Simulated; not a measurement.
## Convergence of a linear-scaling basis for In2Si2O7 with scattered vacancies (77 atoms)

Wanted: errors and times of a linear-scaling basis for In2Si2O7 with scattered vacancies (77 atoms). A setting counts as converged where the r.m.s. difference of forces stays under 1 % of the r.m.s. force.

Method: Kohn-Sham DFT, PBE, PAW (set soft_2), plane waves.

## 1. The structure

The cell holds 77 atoms: 14 In, 14 Si and 49 O. Cell: a = 13.252 Å, b = 8.604 Å, c = 9.414 Å, α = 90.0°, β = 102.9°, γ = 90.0°. It derives from In2Si2O7 (C2/m, COD entry), repeated 2×1×2. C2/m (COD entry) In2Si2O7 (cell 6.626, 8.604, 4.707, 90, 102.9, 90), 2 x 1 x 2 conventional cells, 2 In, 2 Si, 7 O removed at random; not relaxed, displaced by a Gaussian of 0.02 Å.

Limits known from the start: The main run has no spin polarisation, so any moments at edges, vacancies or dangling bonds can't form in it.

## 2. Plane-wave single point

This run is the reference for what follows, at a cutoff of 420 eV.

The input, input.yaml:

```yaml
crystal:
  lattice:
    - [13.252, 0.0, 0.0]
    - [0.0, 8.604, 0.0]
    - [-2.10808, 0.0, 9.17493]
  atoms:
    - { symbol: In, position: [0.24888, 0.80583, 0.0038] }
    - { symbol: In, position: [0.00104, 0.30273, 0.00441] }
    - { symbol: In, position: [0.0013, 0.68922, 0.00054] }
    - { symbol: Si, position: [0.11238, 0.00601, 0.20512] }
    - { symbol: Si, position: [0.3914, 0.99597, 0.29612] }
    - { symbol: Si, position: [0.35817, 0.4975, 0.20311] }
    - { symbol: Si, position: [0.13966, 0.50283, 0.29581] }
    - { symbol: O, position: [0.00221, 0.00192, 0.25443] }
    - { symbol: O, position: [0.25049, 0.49995, 0.25194] }
    - { symbol: O, position: [0.19322, 0.99985, 0.36117] }
    - { symbol: O, position: [0.44543, 0.49901, 0.35565] }
    - { symbol: O, position: [0.05497, 0.49663, 0.14215] }
    - { symbol: O, position: [0.11952, 0.1573, 0.1119] }
    - { symbol: O, position: [0.38254, 0.15563, 0.39002] }
    - { symbol: O, position: [0.36776, 0.65597, 0.11008] }
    - { symbol: O, position: [0.383, 0.84473, 0.3919] }
    - { symbol: O, position: [0.11592, 0.84345, 0.10901] }
    - { symbol: O, position: [0.12914, 0.34238, 0.38898] }
    - { symbol: O, position: [0.36987, 0.34054, 0.10939] }
    - { symbol: In, position: [0.24725, 0.80674, 0.49358] }
    - { symbol: In, position: [0.00081, 0.30455, 0.49837] }
    - { symbol: In, position: [0.25119, 0.18882, 0.49484] }
    - { symbol: In, position: [0.99722, 0.68915, 0.50097] }
    - { symbol: Si, position: [0.35803, 0.5029, 0.70228] }
    - { symbol: Si, position: [0.14173, 0.49944, 0.79125] }
    - { symbol: O, position: [0.00017, 0.00074, 0.75204] }
    - { symbol: O, position: [0.24742, 0.5013, 0.75133] }
    - { symbol: O, position: [0.19644, 0.99834, 0.864] }
    - { symbol: O, position: [0.3063, 0.99716, 0.63991] }
    - { symbol: O, position: [0.11563, 0.15428, 0.60888] }
    - { symbol: O, position: [0.38253, 0.15578, 0.89365] }
    - { symbol: O, position: [0.13191, 0.65699, 0.89352] }
    - { symbol: O, position: [0.38232, 0.83967, 0.8906] }
    - { symbol: O, position: [0.11632, 0.84381, 0.61007] }
    - { symbol: O, position: [0.13123, 0.34262, 0.88748] }
    - { symbol: O, position: [0.3687, 0.34609, 0.6145] }
    - { symbol: In, position: [0.74796, 0.80922, 0.99882] }
    - { symbol: In, position: [0.50068, 0.31072, 0.99671] }
    - { symbol: In, position: [0.74992, 0.19024, 0.00117] }
    - { symbol: Si, position: [0.61003, 0.00144, 0.2053] }
    - { symbol: Si, position: [0.88827, 0.00215, 0.29446] }
    - { symbol: Si, position: [0.86016, 0.49875, 0.20411] }
    - { symbol: Si, position: [0.6376, 0.49871, 0.29393] }
    - { symbol: O, position: [0.499, 0.00106, 0.2529] }
    - { symbol: O, position: [0.75124, 0.4995, 0.24894] }
    - { symbol: O, position: [0.69307, 0.00216, 0.36256] }
    - { symbol: O, position: [0.80399, 0.00123, 0.14002] }
    - { symbol: O, position: [0.94449, 0.50008, 0.35792] }
    - { symbol: O, position: [0.55514, 0.50148, 0.14154] }
    - { symbol: O, position: [0.61769, 0.15743, 0.11254] }
    - { symbol: O, position: [0.88076, 0.15625, 0.39168] }
    - { symbol: O, position: [0.86694, 0.65709, 0.11157] }
    - { symbol: O, position: [0.63241, 0.65508, 0.38858] }
    - { symbol: O, position: [0.8814, 0.8406, 0.39028] }
    - { symbol: O, position: [0.61644, 0.84388, 0.1103] }
    - { symbol: O, position: [0.63188, 0.34845, 0.39347] }
    - { symbol: O, position: [0.86583, 0.34842, 0.10933] }
    - { symbol: In, position: [0.7508, 0.80854, 0.50002] }
    - { symbol: In, position: [0.49855, 0.30194, 0.50043] }
    - { symbol: In, position: [0.74945, 0.1947, 0.49943] }
    - { symbol: In, position: [0.50197, 0.69363, 0.50404] }
    - { symbol: Si, position: [0.6092, 0.99907, 0.70349] }
    - { symbol: Si, position: [0.88824, 0.9988, 0.7948] }
    - { symbol: Si, position: [0.86109, 0.50064, 0.71012] }
    - { symbol: Si, position: [0.64034, 0.49716, 0.79224] }
    - { symbol: O, position: [0.74889, 0.49996, 0.7526] }
    - { symbol: O, position: [0.6929, 0.0015, 0.85644] }
    - { symbol: O, position: [0.80359, 0.0004, 0.6408] }
    - { symbol: O, position: [0.55271, 0.49642, 0.6397] }
    - { symbol: O, position: [0.61848, 0.15243, 0.60804] }
    - { symbol: O, position: [0.88207, 0.15765, 0.89202] }
    - { symbol: O, position: [0.86827, 0.65249, 0.61376] }
    - { symbol: O, position: [0.6287, 0.65686, 0.89046] }
    - { symbol: O, position: [0.88155, 0.84205, 0.8899] }
    - { symbol: O, position: [0.61705, 0.84567, 0.61015] }
    - { symbol: O, position: [0.63215, 0.34294, 0.89354] }
    - { symbol: O, position: [0.86576, 0.33902, 0.60655] }
kpoints:
  mp_grid: { grid: [1, 2, 2] }
hamiltonian:
  xc: pbe
scf:
  occupations: { method: gaussian, width: 0.05 }
output:
  forces: true
  stress: true
  populations: true
  dos:
    method: { smearing: { sigma: 0.08 } }
    de: 0.1
    projected: { site_lists: { In: [In], O: [O], Si: [Si] } }
  eigenvalues: true
  write_density: true
  write_potential: true
  volumetric_format: npy
```

Run with:

```bash
$ dft run input.yaml --threads 4 --pin off --max-ram 8192MiB --backend cpu --events-out ev --progress --plain --runs-dir out
```

Numbers of over 12 decimals in the logs are rounded to 6 here.

The log of the run:

```text
Engine: dft, aarch64-unknown-linux-gnu
Pseudopotentials: kind: paw
Pseudopotential: In, paw, valence charge 13, recommended cutoff 420 eV (normal), In.paw
Pseudopotential: Si, paw, valence charge 4, recommended cutoff 420 eV (normal), Si.paw
Pseudopotential: O, paw, valence charge 6, recommended cutoff 420 eV (normal), O.paw
[... 5 lines on functional and potentials left out ...]
Crystal: 77 atoms, lattice volume = 1046.127 Å³
Basis set: ecut = 420 eV, 20497 PW (Γ), exchange–correlation on 180×120×128 points (8 copies of the dense FFT grid, shifted against one another)
Bands: 343, of which v1, the nominal top of the filled ones, is band 266 counted from 1 (265 counted from 0)
Symmetry: 1 space group operations
Space group: P1 (ITA 1), of the structure as read, at distance tolerance 1.0e-4 Å
k-points: 4
[... 7 lines on functional and potentials left out ...]
Initial density: superposition of atomic densities (neutral atoms: chi_scale 0, normalization atom), corrected by the library's trained network
Initial wavefunctions: pseudopotential atomic-orbital guess
Functional: x = pbe(κ = 0.804, μ = 0.219515), c = pbe(β = 0.066725)
SCF iter   1: F=—  HF=-115077.530045 eV  |F-HF|=—  |Δ(HF+E_count)|=         —  Δρ=1.72e-2  dr2=5.97e0  ethr=1.77e-3  ⟨swp⟩=6.0  Hψ=5715  notcnv=0  defer=160
preconditioner: auto → LDOS  [metal: Δε(μ)=0.018 eV  Ē_g=15.401 eV  σ=0.050 eV  W_gap=0.20  n_scr=262 (ndim 8)  ℏωp=26.5 eV  f_vac=0.067  D(μ)=31.88/eV (n_scr^D=230)  β→1.0]
SCF iter   2: F=—  HF=-115078.616982 eV  |F-HF|=—  |Δ(HF+E_count)|=    1.09e0  Δρ=6.04e-2  dr2=7.74e1  ethr=1.12e-3  ⟨swp⟩=2.0  Hψ=1619  notcnv=0  defer=280  recentre
SCF iter   3: F=—  HF=-115077.324135 eV  |F-HF|=—  |Δ(HF+E_count)|=    1.29e0  Δρ=1.07e-2  dr2=1.92e0  ethr=1.12e-3  ⟨swp⟩=2.0  Hψ=1452  notcnv=0  defer=280
SCF iter   4: F=—  HF=-115077.243185 eV  |F-HF|=—  |Δ(HF+E_count)|=   8.09e-2  Δρ=7.46e-3  dr2=1.07e0  ethr=3.61e-4  ⟨swp⟩=2.0  Hψ=1591  notcnv=0  defer=280
SCF iter   5: F=—  HF=-115077.199163 eV  |F-HF|=—  |Δ(HF+E_count)|=   4.40e-2  Δρ=5.53e-3  dr2=6.48e-1  ethr=2.02e-4  ⟨swp⟩=1.0  Hψ=1092  notcnv=0  defer=280
SCF iter   6: F=—  HF=-115077.155734 eV  |F-HF|=—  |Δ(HF+E_count)|=   4.34e-2  Δρ=4.21e-3  dr2=2.64e-1  ethr=1.22e-4  ⟨swp⟩=1.2  Hψ=1093  notcnv=0  defer=280
SCF iter   7: F=—  HF=-115077.149359 eV  |F-HF|=—  |Δ(HF+E_count)|=   6.38e-3  Δρ=6.23e-3  dr2=7.25e-1  ethr=4.96e-5  ⟨swp⟩=2.0  Hψ=1205  notcnv=0  defer=280  recentre
SCF iter   8: F=—  HF=-115077.139250 eV  |F-HF|=—  |Δ(HF+E_count)|=   1.01e-2  Δρ=2.04e-3  dr2=5.46e-2  ethr=4.96e-5  ⟨swp⟩=1.8  Hψ=1586  notcnv=0  defer=275
SCF iter   9: F=—  HF=-115077.140279 eV  |F-HF|=—  |Δ(HF+E_count)|=   1.03e-3  Δρ=2.31e-3  dr2=1.23e-1  ethr=1.03e-5  ⟨swp⟩=2.0  Hψ=1102  notcnv=0  defer=275
SCF iter  10: F=—  HF=-115077.140168 eV  |F-HF|=—  |Δ(HF+E_count)|=   1.11e-4  Δρ=1.57e-3  dr2=4.92e-2  ethr=1.03e-5  ⟨swp⟩=2.0  Hψ=1180  notcnv=0  defer=275
[...]
SCF iter  15: F=—  HF=-115077.137932 eV  |F-HF|=—  |Δ(HF+E_count)|=   1.76e-6  Δρ=7.46e-5  dr2=8.09e-5  ethr=4.57e-8  ⟨swp⟩=1.0  Hψ=1097  notcnv=0  defer=275
SCF iter  16: F=—  HF=-115077.137409 eV  |F-HF|=—  |Δ(HF+E_count)|=   5.23e-4  Δρ=4.89e-5  dr2=3.56e-5  ethr=1.52e-8  ⟨swp⟩=2.0  Hψ=1157  notcnv=0  defer=275
SCF iter  17: F=—  HF=-115077.137408 eV  |F-HF|=—  |Δ(HF+E_count)|=   2.66e-7  Δρ=3.59e-5  dr2=1.65e-5  ethr=6.70e-9  ⟨swp⟩=1.0  Hψ=1097  notcnv=0  defer=275
SCF iter  18: F=—  HF=-115077.137408 eV  |F-HF|=—  |Δ(HF+E_count)|=   4.50e-7  Δρ=2.93e-5  dr2=1.39e-5  ethr=3.10e-9  ⟨swp⟩=1.8  Hψ=1111  notcnv=0  defer=275
SCF iter  19: F=—  HF=-115077.137408 eV  |F-HF|=—  |Δ(HF+E_count)|=   2.95e-7  Δρ=1.19e-5  dr2=1.85e-6  ethr=2.61e-9  ⟨swp⟩=2.0  Hψ=1101  notcnv=0  defer=275
SCF iter  20: F=—  HF=-115077.137408 eV  |F-HF|=—  |Δ(HF+E_count)|=   4.29e-9  Δρ=8.82e-6  dr2=8.52e-7  ethr=3.48e-10  ⟨swp⟩=1.0  Hψ=1097  notcnv=0  defer=275
SCF iter  21: F=—  HF=-115077.137408 eV  |F-HF|=—  |Δ(HF+E_count)|=   4.55e-9  Δρ=6.59e-6  dr2=4.76e-7  ethr=1.60e-10  ⟨swp⟩=1.0  Hψ=1097  notcnv=0  defer=275
SCF iter  22: F=—  HF=-115077.137408 eV  |F-HF|=—  |Δ(HF+E_count)|=   6.52e-9  Δρ=4.09e-6  dr2=1.98e-7  ethr=8.95e-11  ⟨swp⟩=1.0  Hψ=1097  notcnv=0  defer=275
SCF iter  23: F=—  HF=-115077.137408 eV  |F-HF|=—  |Δ(HF+E_count)|=   4.13e-9  Δρ=3.02e-6  dr2=1.13e-7  ethr=1.88e-11  ⟨swp⟩=18.2  Hψ=10567  notcnv=0
SCF iter  24: F=-115077.137408 eV  HF=-115077.137408 eV  |F-HF|=5.68e-8  |Δ(HF+E_count)|=   2.44e-9  Δρ=2.36e-6  dr2=7.16e-8  ethr=1.88e-11  ⟨swp⟩=7.0  Hψ=6654  notcnv=0
SCF 1 converged in 24 iterations: F = -115077.137408 eV  dr2 = 7.16e-8
  greatest PAW one-centre occupation: 0.990 electrons in one spin orbital (limit 2), on the In atom at site 38 (counted from 0), in its partial waves of l = 2
SCF converged after 24 iterations
Free energy (F): -115077.137408 eV
Harris-Foulkes:  -115077.137408 eV  (|F-HF|=5.68e-8)
Internal energy: -115077.080305 eV  (E = F + TS)
E sigma→0 (E₀):  -115077.108856 eV
Entropy (-TS):   -0.057103 eV (-0.742 meV/atom)
Fermi energy:    6.032653 eV
--- Per-component energies (eV) ---
  E_band       = -1592.399350
  E_kinetic    = 12665.436690
  E_local      = -41664.524694  (includes V_loc(G=0)·N_el)
  E_nonlocal   = 7900.245988
  E_hartree    = 16150.864082
  E_xc         = -7375.157497
  E_vxc        = -6627.607971  (∫ρ·V_xc dr)
  E_paw        = -73187.292734  (= ΣΔE_a)
  E_vpaw       = -6167.798101  (= ΣTr[D̂ρ^β])
  E_aug_tail   = 0.120974  (compensation charges beyond the density's cutoff)
  E_ewald      = -29566.773113
  E_smearing   = -0.057103  (= −TS)
  E_closure    = 0.000000  (closes the sum)
  Σ components = -115077.137408   (vs F -115077.137408, Δ=0.00e0)
--- Forces (eV/Å), atoms counted from 1 ---
  atom   1  In     1.65601562     0.80287016    -0.95030545
  atom   2  In     1.78702007    -1.00305796    -0.75426201
  atom   3  In    -0.39978650     0.59602057    -0.62257975
  atom   4  Si    -1.78556673    -0.23797924    -1.27451621
  atom   5  Si     0.53907677     1.52903781     0.99039427
  atom   6  Si     2.18978453    -0.22364695    -2.42183509
  atom   7  Si     0.96148226    -1.14137667     0.07440648
  atom   8  O     -0.93627707    -0.22543177     0.14352894
  atom   9  O     -1.84103408     0.12013356     0.88418240
  atom  10  O      1.28630170    -0.44770815    -1.15499618
  atom  11  O      0.02146050     0.26854213     1.85590264
  atom  12  O     -0.40787382     0.88560548    -0.16568930
  atom  13  O     -0.10461945     0.38147848     0.13449309
  atom  14  O     -0.39327536    -0.73474604    -0.90483743
[...]
atom  76  O     -0.01818320     0.04640860    -1.03947607
  atom  77  O      0.48205724     1.84851513     1.35539207
  max |Σ_I F_I| component: 4.13e-5 eV/Å
--- Stress (GPa, compression-positive) ---
        3.973308       0.434832       0.049529
        0.434832       3.415519      -0.843770
        0.049525      -0.843770       3.768643
  P = ⅓ Tr σ = 3.7192 GPa (37.192 kbar)
--- Band table (eV) ---
  k-point 0: bands = ["-14.7927", "-14.7502", "-14.5992", "-14.5462", [... 327 levels ...], "15.1201", "15.1834", "15.2180", "15.3065", "15.3693", "15.4088", "15.4677", "15.5102", "15.6125", "15.6436", "15.6686", "15.7587"]
[...]
--- Löwdin populations: 77 sites ---
  site symbol       q [e]
     0     In     11.8987
     1     In     11.8356
     2     In     11.8586
[...]
76      O      6.7305
  spilling = 0.007266 (of n_electrons = 532.000000)
```

Elapsed: 98 s, on 4 threads of Arm Neoverse V2, shared host; peak memory 6.1 GiB; 6.4 min of CPU time.

The column dr2 measures how far the density is from self-consistency, as an energy; F and HF (Harris–Foulkes) agree once it is small.

Read from the output:

| Item | Value |
| --- | --- |
| free energy | -115077.1374 eV |
| free energy per atom | -1494.5083 eV/atom |
| SCF cycles | 24 |
| pressure | 3.719 GPa |
| r.m.s. force component | 1.111 eV/Å |
| longest force | 6.009 eV/Å |
| Fermi energy | 6.033 eV |
| levels partly filled by over 2 per cent | 15 |
| spilling of the projection | 0.007266 |

The r.m.s. force component of 1.1 eV/Å sets the scale for the differences below.

## 3. Support functions medium

With localised support functions most steps grow linearly with size, though the diagonalisation grows faster unless the density matrix is cut; this run measures error and cost at this size. The level medium gives here a grid of 90×48×54 points and a radius of 3.67 Å. Besides, the program derives a nominal cutoff of 464 eV for this run, against the reference's 420.

This step: Kohn-Sham DFT, PBE, PAW (set soft_2), localised support functions (medium).

input.yaml, the sections that differ from step 2:

```yaml
scf:
  occupations: { method: gaussian, width: 0.05 }
  eigensolver: { kind: { support_functions: { accuracy: medium } } }
  max_iter: 150
output:
  forces: true
# crystal, kpoints, hamiltonian: as in step 2
```

The log of the run:

```text
Warning: scf.eigensolver.kind.support_functions: disabling space-group detection — the functions' gradient is summed over unrotated k-points, so no spatial operation reduces the k-mesh or symmetrises the density; time reversal is kept, so that k and −k are solved as one point where they differ and the mesh holds both, and exact exchange and, on two spinor components, a DFT+U term hold to it where the run has them: [...]
Warning: basis.ecutwfc = 464 eV, auto-derived: no grid that the accuracy of the support functions lays serves the files at the lower one that their records recommend; a deck with other species or settings can derive another value
settings of this run that can trade accuracy for cost: scf.eigensolver.kind.support_functions [...]
[...]
Crystal: 77 atoms, lattice volume = 1046.127 Å³
Basis set: ecut = 464 eV, 23751 PW (Γ), exchange–correlation on 240×128×144 points (8 copies of the dense FFT grid, shifted against one another)
Bands: 320, of which v1, the nominal top of the filled ones, is band 266 counted from 1 (265 counted from 0)
Symmetry: 1 space group operations
k-points: 4
[...]
Eigensolver: Support functions (medium, 90×48×54 points, laid for a spacing of at most 0.183426 Å, radius 3.669294 Å, up to 3.669875 Å in less dense regions, 1 species' potentials softened for the grid, 3 wholly corrected for its errors in the mean over positions, 3 with the egg-box correction, energy correction by stochastic trace)
[...]
SCF iter   1: F=—  HF=-115061.184175 eV  |F-HF|=—  |Δ(HF+E_count)|=         —  Δρ=1.44e-1  dr2=3.75e2  ethr=1.00e-1
[...]
SCF iter  75: F=—  HF=-115077.557752 eV  |F-HF|=—  |Δ(HF+E_count)|=   3.47e-7  Δρ=2.79e-5  dr2=1.14e-5  ethr=3.41e-10  κ⁻¹=3.7e-3(r=7)
SCF iter  76: F=-115077.557751 eV  HF=-115077.557752 eV  |F-HF|=3.08e-7  |Δ(HF+E_count)|=   4.06e-7  Δρ=3.87e-6  dr2=3.36e-7  ethr=3.41e-10
SCF 1 converged in 76 iterations: F = -115077.564977 eV  dr2 = 3.36e-7
[...]
SCF converged after 76 iterations
Stability not checked: this state was not tested for a lower state beside it, because the mixer in use, unlike msr1, does not test its closes by its own steps (another_mixer; see scf.mixing.algorithm and scf.lower_state_search)
Free energy (F): -115077.564977 eV
[...]
Internal energy: -115077.508008 eV  (E = F + TS)
E sigma→0 (E₀):  -115077.536493 eV
Entropy (-TS):   -0.056969 eV (-0.740 meV/atom)
Fermi energy:    6.032709 eV
[...]
Σ components = -115077.564977   (vs F -115077.564977, Δ=0.00e0)
--- Forces (eV/Å), atoms counted from 1 ---
  atom   1  In     1.65522617     0.80333564    -0.95141253
  atom   2  In     1.78682623    -1.00217577    -0.75341356
  atom   3  In    -0.40005023     0.59579804    -0.62146481
  atom   4  Si    -1.78585571    -0.23779826    -1.27438616
[...]
atom  77  O      0.48302568     1.84893158     1.35383275
  max |Σ_I F_I| component: 8.13e-4 eV/Å
--- Band table (eV) ---
[...]
guard bands above this table: 47 of the run's 320 bands (output.publish_guard_bands: true publishes all)
[...]
```

Run time: 10 min. Hardware: 4 threads; peak memory 3.6 GiB; 39 min of CPU time.

The program notes that the band table was not solved further than the SCF left it and it switched symmetry off.

Keys that differ from the reference: support_functions.accuracy = "medium" and scf.max_iter = 150.

Forces differ from the reference by 1.1 meV/Å r.m.s., 0.10 % of their size, well within a tolerance of 1 %; the energy by -5.6 meV/atom. It took 10 min and 76 cycles; the reference's time can't be set against it, since the two runs asked for unlike analyses.

## 4. Support functions low

The cell is solved in localised support functions. The level low gives here a grid of 72×48×54 points and a radius of 3.67 Å.

This step: Kohn-Sham DFT, PBE, PAW (set soft_2), localised support functions (low).

input.yaml, the sections that differ from step 3:

```yaml
scf:
  occupations: { method: gaussian, width: 0.05 }
  eigensolver: { kind: { support_functions: { accuracy: low } } }
  max_iter: 150
# crystal, kpoints, hamiltonian, output: as in step 3
```

The log of the run:

```text
[...]
Crystal: 77 atoms, lattice volume = 1046.127 Å³
Basis set: ecut = 420 eV, 20497 PW (Γ), exchange–correlation on 192×120×144 points (8 copies of the dense FFT grid, shifted against one another)
Bands: 320, of which v1, the nominal top of the filled ones, is band 266 counted from 1 (265 counted from 0)
Symmetry: 1 space group operations
k-points: 4
[...]
Eigensolver: Support functions (low, 72×48×54 points, laid for a spacing of at most 0.186952 Å, radius 3.669294 Å, up to 3.669875 Å in less dense regions, 2 species' potentials softened for the grid, 3 wholly corrected for its errors in the mean over positions, 3 with the egg-box correction, energy correction by stochastic trace)
[...]
SCF iter   1: F=—  HF=-115061.144520 eV  |F-HF|=—  |Δ(HF+E_count)|=         —  Δρ=1.44e-1  dr2=3.75e2  ethr=1.00e-1
[...]
SCF iter  71: F=—  HF=-115077.554548 eV  |F-HF|=—  |Δ(HF+E_count)|=   4.50e-5  Δρ=2.02e-4  dr2=6.05e-4  ethr=5.86e-8
[...]
iteration 71: the SCF's residuals had fallen too slowly under its mixing. It goes on by minimising its free energy, and can end on another state than longer mixing would; under `scf.algorithm: density_mixing` no SCF does so, but by `scf.convergence.dm_fallback`
SCF iter  72: F=—  HF=-115077.554601 eV  |F-HF|=—  |Δ(HF+E_count)|=   5.26e-5  Δρ=2.51e-4  dr2=9.69e-4  ethr=5.86e-8
[...]
SCF iter  77: F=-115077.554716 eV  HF=-115077.554717 eV  |F-HF|=7.98e-7  |Δ(HF+E_count)|=   3.06e-8  Δρ=7.11e-6  dr2=8.46e-7  ethr=2.77e-10
SCF 1 converged in 77 iterations: F = -115077.561529 eV  dr2 = 8.46e-7
[...]
SCF converged after 77 iterations
Free energy (F): -115077.561529 eV
[...]
Internal energy: -115077.504566 eV  (E = F + TS)
E sigma→0 (E₀):  -115077.533047 eV
Entropy (-TS):   -0.056963 eV (-0.740 meV/atom)
Fermi energy:    6.032704 eV
[...]
Σ components = -115077.561529   (vs F -115077.561529, Δ=0.00e0)
--- Forces (eV/Å), atoms counted from 1 ---
  atom   1  In     1.65588313     0.80252091    -0.95089280
  atom   2  In     1.78693231    -1.00204671    -0.75339152
  atom   3  In    -0.40011013     0.59569413    -0.62135148
  atom   4  Si    -1.78558475    -0.23798914    -1.27448223
[...]
atom  77  O      0.48312862     1.84884412     1.35375771
  max |Σ_I F_I| component: 1.13e-3 eV/Å
--- Band table (eV) ---
[...]
```

Elapsed: 11 min, on 4 threads; peak memory 3.8 GiB; 43 min of CPU time.

Keys that differ from the reference: support_functions.accuracy = "low" and scf.max_iter = 150.

Forces differ from the reference by 1.1 meV/Å r.m.s., 0.10 % of their size, well within a tolerance of 1 %; the energy by -5.5 meV/atom.

(Part 1 of 4 ends here.)

[Logs are printed without paths, hosts, clocks, repeated set-up lines and the standing remarks that a program may print on its own settings, such as how far it seeks lower states.]

[Hosts, paths, dates, database ids (printed as entryN), source tags and the programs' standing remarks are cut or masked in the printed files.]
